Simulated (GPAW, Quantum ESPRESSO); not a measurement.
# Sn K-edge XANES of SnSe (Fm-3m), part 2 of 2

Aim: the Sn K edge of SnSe (Fm-3m) by two routes, a Lanczos recursion (XSpectra) and a sum over empty bands (GPAW), to see which features are robust.

Quantum ESPRESSO 7.5 and GPAW 26.7.0; core-hole supercells, plane-wave PAW LDA.

So far. Step 10 (Ground state of the crystal (GPAW)): The mesh shows a gap of 0.73 eV, so the hole is first treated in a charged cell, without the excited electron. Step 11 (Spectrum without a core hole, Sn atom 1 (GPAW)): Main maxima below 28 eV (height): 3.2 eV (1.38) and 25.4 eV (0.96). 

### 13. Spectrum with FCH, Sn atom 1 (GPAW)

The holes are 7.4 Å apart. The excited electron is left out and a uniform background balances the charge. After the field has converged, empty bands are computed with the density fixed and the dipole matrix elements are summed.

File xas.py:

```python
import numpy as np
from ase import Atoms
from ase.parallel import parprint, paropen
from gpaw import GPAW, PW, FermiDirac, Mixer, MixerDif, setup_paths
from gpaw.test import gen
setup_paths.insert(0, '.')
gen('Sn', name='fch1s', xcname='LDA', corehole=(1, 0, 1), write_xml=True)
from gpaw.mpi import world
world.barrier()

atoms = Atoms('Sn6Se6',
    cell=[[3.01, 6.02, 3.01],
     [6.02, -3.01, -3.01],
     [-3.01, 6.02, -3.01]],
    scaled_positions=[[0, 0, 0],
     [0.5, 0.33333333, 0.16666667],
     [0, 0.66666667, 0.33333333],
     [0, 0.33333333, 0.66666667],
     [0.5, 0.66666667, 0.83333333],
     [0.5, 0, 0.5],
     [0.75, 0, 0.75],
     [0.25, 0.33333333, 0.91666667],
     [0.75, 0.66666667, 0.08333333],
     [0.75, 0.33333333, 0.41666667],
     [0.25, 0.66666667, 0.58333333],
     [0.25, 0, 0.25]],
    pbc=True)
atoms.calc = calc = GPAW(legacy_gpaw=True, mode=PW(500, force_complex_dtype=True), xc='LDA', setups={0: 'fch1s'},
    kpts={'size': (3, 3, 3), 'gamma': True}, occupations=FermiDirac(0.02),
    charge=0, mixer=Mixer(0.1, 5, 50), maxiter=150,
    convergence={'density': 0.0001, 'eigenstates': 1e-6}, txt='scf.txt')
energy = atoms.get_potential_energy() + calc.get_reference_energy()
ef = calc.get_fermi_level()
out = dict(energy=energy, fermi=ef, forces=atoms.get_forces().tolist())
parprint(f'all-electron energy {energy:.4f} eV, Fermi level {ef:.4f} eV')
ev = np.array([[calc.get_eigenvalues(k, s) for k in range(len(calc.get_ibz_k_points()))] for s in range(calc.get_number_of_spins())])
out['homo'], out['lumo'], out['counts'] = ev[ev < ef].max(), ev[ev > ef].min(), sorted(set((ev < ef).sum((0, 2)).tolist()))
out['filled'] = (ev[:, 0] < ef).sum(1).tolist()

from ase.units import Ha
from gpaw.xas import dipole_matrix_elements
nb = int(calc.get_number_of_electrons() / 2) + 197
top, nb = nb, nb + 8 + nb // 12
nscf = calc.fixed_density(kpts={'size': (4, 4, 4), 'gamma': True}, nbands=nb,
    convergence={'bands': top, 'eigenstates': 5e-3}, maxiter=60, txt='nscf.txt')
cell = atoms.cell.array
ops = [cell.T @ U.T @ np.linalg.inv(cell.T) for U in nscf.wfs.kd.symmetry.op_scc]
filled = [60]  # bands filled in the ground state, by spin
E = np.arange(-6, 34, 0.1)
fwhm = np.interp(E, [4, 25], [8.49, 8.49])
Y, X, zero, highest = 0, 0, 1e9, 1e9
for spin in range(nscf.get_number_of_spins()):
    wfs = nscf.wfs
    mine = wfs.bd.get_slice()  # this rank's bands
    A = dipole_matrix_elements(wfs.setups[0])
    eps = np.zeros((wfs.kd.nibzkpts, nb))
    d = np.zeros((3, A.shape[1], wfs.kd.nibzkpts, nb), complex)
    for kpt in wfs.kpt_u:
        if kpt.s == spin and 0 in kpt.P_ani:
            eps[kpt.k, mine] = kpt.eps_n * Ha
            d[:, :, kpt.k, mine] = (kpt.weight * wfs.nspins / 2) ** 0.5 * np.inner(A, kpt.P_ani[0])
    world.sum(eps)
    world.sum(d)
    T = np.einsum('amkn,bmkn->abkn', d, d.conj()).real
    T = sum(np.einsum('ai,ijkn,bj->abkn', R, T, R) for R in ops) / len(ops)
    empty = np.ones_like(eps, bool) & (np.arange(nb) >= filled[spin])
    zero, highest = min(zero, eps[empty].min()), min(highest, eps[:, top - 1].min())
    lines = [(eps, T, empty)] if spin == 0 else lines + [(eps, T, empty)]
for eps, T, empty in lines:
    f = np.einsum('aakn->akn', T).reshape(3, -1)
    x = eps.ravel() - zero
    w = np.interp(x, E, fwhm) / 2.35482
    g = np.exp(-0.5 * ((E[:, None] - x) / w) ** 2) / (w * (2 * np.pi) ** 0.5)
    Y = Y + (f * empty.ravel()) @ g.T
    X = X + (f * ~empty.ravel()) @ g.T
out.update(E=E.round(2).tolist(), xas=Y.tolist(), xes=X.tolist(), zero=zero, valid=highest - zero, nk=len(eps), nb=nb)
for i in range(0, len(E), 10):
    parprint(f'{E[i]:7.2f}', *(f'{v:10.3e}' for v in Y[:, i]))
import json
with paropen('out.json', 'w') as f:
    json.dump(out, f)
```

Run with:

```sh
$ OMP_NUM_THREADS=1 mpirun -n 4 gpaw python xas.py
```

The Sn K spectrum, Sn atom 1, full core hole (charged cell) (energy from the lowest empty level; intensity scaled to a mean of 1 over the first 20 eV):

```csv
E (eV),intensity
-2.0,0.85
-1.0,1.07
0.0,1.26
1.0,1.40
2.0,1.46
3.0,1.44
4.0,1.36
5.0,1.24
6.0,1.11
7.0,0.99
8.0,0.89
9.0,0.83
10.0,0.79
11.0,0.79
12.0,0.79
13.0,0.80
14.0,0.82
15.0,0.83
16.0,0.84
17.0,0.84
18.0,0.85
19.0,0.86
20.0,0.87
21.0,0.90
22.0,0.92
23.0,0.95
24.0,0.97
25.0,0.98
26.0,0.98
27.0,0.96
28.0,0.93
29.0,0.89
30.0,0.86
31.0,0.83
32.0,0.80
```

Main maxima below 28 eV (height): 2.2 eV (1.46) and 25.0 eV (0.98). 

### 14. Excitation energy, Sn atom 1 (GPAW)

Changed against the first core-hole run: core hole to XCH, with the smearing that suits a partly filled band.

File scf.py:

```python
import numpy as np
from ase import Atoms
from ase.parallel import parprint, paropen
from gpaw import GPAW, PW, FermiDirac, Mixer, MixerDif, setup_paths
from gpaw.test import gen
setup_paths.insert(0, '.')
gen('Sn', name='fch1s', xcname='LDA', corehole=(1, 0, 1), write_xml=True)
from gpaw.mpi import world
world.barrier()

atoms = Atoms('Sn6Se6',
    cell=[[3.01, 6.02, 3.01],
     [6.02, -3.01, -3.01],
     [-3.01, 6.02, -3.01]],
    scaled_positions=[[0, 0, 0],
     [0.5, 0.33333333, 0.16666667],
     [0, 0.66666667, 0.33333333],
     [0, 0.33333333, 0.66666667],
     [0.5, 0.66666667, 0.83333333],
     [0.5, 0, 0.5],
     [0.75, 0, 0.75],
     [0.25, 0.33333333, 0.91666667],
     [0.75, 0.66666667, 0.08333333],
     [0.75, 0.33333333, 0.41666667],
     [0.25, 0.66666667, 0.58333333],
     [0.25, 0, 0.25]],
    pbc=True)
atoms.calc = calc = GPAW(legacy_gpaw=True, mode=PW(500, force_complex_dtype=True), xc='LDA', setups={0: 'fch1s'},
    kpts={'size': (3, 3, 3), 'gamma': True}, occupations=FermiDirac(0.04),
    charge=-1, mixer=Mixer(0.1, 5, 50), maxiter=150,
    convergence={'density': 0.0001, 'eigenstates': 1e-6}, txt='scf.txt')
energy = atoms.get_potential_energy() + calc.get_reference_energy()
ef = calc.get_fermi_level()
out = dict(energy=energy, fermi=ef, forces=atoms.get_forces().tolist())
parprint(f'all-electron energy {energy:.4f} eV, Fermi level {ef:.4f} eV')
ev = np.array([[calc.get_eigenvalues(k, s) for k in range(len(calc.get_ibz_k_points()))] for s in range(calc.get_number_of_spins())])
out['homo'], out['lumo'], out['counts'] = ev[ev < ef].max(), ev[ev > ef].min(), sorted(set((ev < ef).sum((0, 2)).tolist()))
out['filled'] = (ev[:, 0] < ef).sum(1).tolist()
import json
with paropen('out.json', 'w') as f:
    json.dump(out, f)
```

Run with:

```sh
$ OMP_NUM_THREADS=1 mpirun -n 4 gpaw python scf.py
```

### 15. The two programs side by side

The line shapes differ (Lorentzian half width 4.25 eV (not a setting of the program: the run's 0.4 eV curve was folded afterwards with a further Lorentzian), against Gaussian full width 8.49 eV), so both get a further Gaussian of 1.5 eV full width before they are compared; the Lorentzian tails remain.

```csv
E (eV),XSpectra,GPAW
-2.00,0.72,0.85
-1.25,0.83,1.01
-0.50,0.94,1.16
0.25,1.04,1.29
1.00,1.11,1.38
1.75,1.16,1.44
2.50,1.17,1.45
3.25,1.15,1.42
4.00,1.11,1.36
4.75,1.07,1.27
5.50,1.02,1.18
6.25,0.98,1.08
7.00,0.95,0.99
7.75,0.92,0.92
8.50,0.91,0.86
9.25,0.90,0.82
10.00,0.91,0.80
10.75,0.91,0.79
11.50,0.92,0.79
12.25,0.93,0.80
13.00,0.94,0.80
13.75,0.95,0.82
14.50,0.96,0.83
15.25,0.97,0.83
16.00,0.99,0.84
16.75,0.99,0.84
17.50,1.00,0.85
18.25,1.00,0.85
19.00,1.01,0.86
19.75,1.01,0.87
20.50,1.02,0.89
21.25,1.04,0.90
22.00,1.06,0.92
22.75,1.08,0.94
23.50,1.11,0.96
24.25,1.12,0.97
25.00,1.14,0.98
25.75,1.14,0.98
26.50,1.14,0.96
27.25,1.13,0.95
28.00,1.11,0.92
28.75,1.10,0.90
29.50,1.09,0.88
30.25,1.08,0.85
31.00,1.08,0.83
31.75,1.07,0.81
```

```csv
,XSpectra,GPAW
k mesh of the spectrum,3×3×3,4×4×4
cutoff (eV),639,500
"highest intensity below 24 eV after the common broadening, eV (height)",2.3 (1.17),2.4 (1.45)
"core time, hole field and spectrum",12 min,-
```

### 16. What the core hole does

XSpectra's curves. Both curves are counted from their own zero, so only the shift of weight within the empty states shows.

```csv
E (eV),no hole,FCH
-2.0,0.59,0.72
-1.0,0.72,0.87
0.0,0.86,1.02
1.0,0.99,1.13
2.0,1.08,1.18
3.0,1.13,1.17
4.0,1.13,1.12
5.0,1.09,1.05
6.0,1.04,0.99
7.0,0.99,0.94
8.0,0.96,0.91
9.0,0.94,0.90
10.0,0.94,0.90
11.0,0.94,0.91
12.0,0.94,0.92
13.0,0.95,0.94
14.0,0.96,0.95
15.0,0.98,0.97
16.0,0.99,0.99
17.0,1.00,1.00
18.0,1.00,1.00
19.0,1.00,1.00
20.0,1.01,1.01
21.0,1.03,1.03
22.0,1.06,1.06
23.0,1.09,1.09
24.0,1.12,1.12
25.0,1.14,1.14
26.0,1.15,1.14
27.0,1.15,1.13
28.0,1.13,1.11
29.0,1.11,1.10
30.0,1.10,1.08
31.0,1.09,1.08
32.0,1.09,1.07
```

With each curve scaled to its own mean, the area from −2 to 6 eV with the hole is 8.4 against 7.8, and the centre of weight from −1 to 20 eV moves by -0.2 eV (first and strongest maxima below 20 eV: 3.5 eV (1.13) without the hole, 2.3 eV (1.18) with it), while the pattern of peaks shifts by -1.0 eV, a small effect on these measures.

### 17. Runs not followed above

These runs aren't followed: redraws of a spectrum that repeat one shown, runs with a planted fault or a state judged unsound, or a program's part that gave no sound spectrum.

| program | step | status | elapsed |
| --- | --- | --- | --- |
| Quantum ESPRESSO | no core hole, redrawn | converged | 1.9 s |
| Quantum ESPRESSO | spectrum with FCH, redrawn | converged | 1.8 s |

### 18. Outcome

```yaml
absorber_and_edge: Sn K, atom 1 of the ground-state input (counted from 1)
surroundings: 6 Se at 3.01 Å (octahedral, site symmetry m-3m)
highest_intensity_below_24_ev_xspectra_narrow_line: 2.3 eV above the zero, height 1.18
```

**Reading.** The two programs agree on where the features lie, less on their heights: 17 % r.m.s. remains over the first 14 eV after a relative shift of 0.6 eV; their raw zeros differ by 35 eV. So wide a line leaves little structure to disagree on. What differs may come from the PAW partial waves, meshes, cutoffs and line shapes. In XSpectra the Sn K edge of atom 1, with 6 Se at 3.01 Å (octahedral, site symmetry m-3m), has its highest intensity of the first 24 eV at 2.3 eV above the zero, 1.2 times the mean level of the first 20 eV (Lorentzian half width 4.25 eV (not a setting of the program: the run's 0.4 eV curve was folded afterwards with a further Lorentzian)). In XSpectra: With each curve scaled to its own mean, the area from −2 to 6 eV with the hole is 8.4 against 7.8, and the centre of weight from −1 to 20 eV moves by -0.2 eV (first and strongest maxima below 20 eV: 3.5 eV (1.13) without the hole, 2.3 eV (1.18) with it), while the pattern of peaks shifts by -1.0 eV, a small effect on these measures. In GPAW: With each curve scaled to its own mean, the area from −2 to 6 eV with the hole is 10.2 against 9.4, and the centre of weight from −1 to 20 eV moves by -0.2 eV (first and strongest maxima below 20 eV: 3.2 eV (1.38) without the hole, 2.2 eV (1.46) with it), while the pattern of peaks shifts by -1.0 eV, a small effect on these measures. The structure is a published determination, not relaxed.

[Logs are printed without paths, hosts, clocks, repeated set-up lines and the standing remarks that a program may print on its own settings, such as how far it seeks lower states.]

[Hosts, paths, dates, database ids (printed as entryN), source tags and the programs' standing remarks are cut or masked in the printed files.]

[Lists of maxima count a maximum above −3 eV only where it reaches 4 % of the highest in the window and stands out from its surroundings by 2 % of it (1.5 % where it reaches 55 %); shoulders and weaker maxima are passed over, and of the rest the first, up to two pre-edge ones and the few strongest are named.]
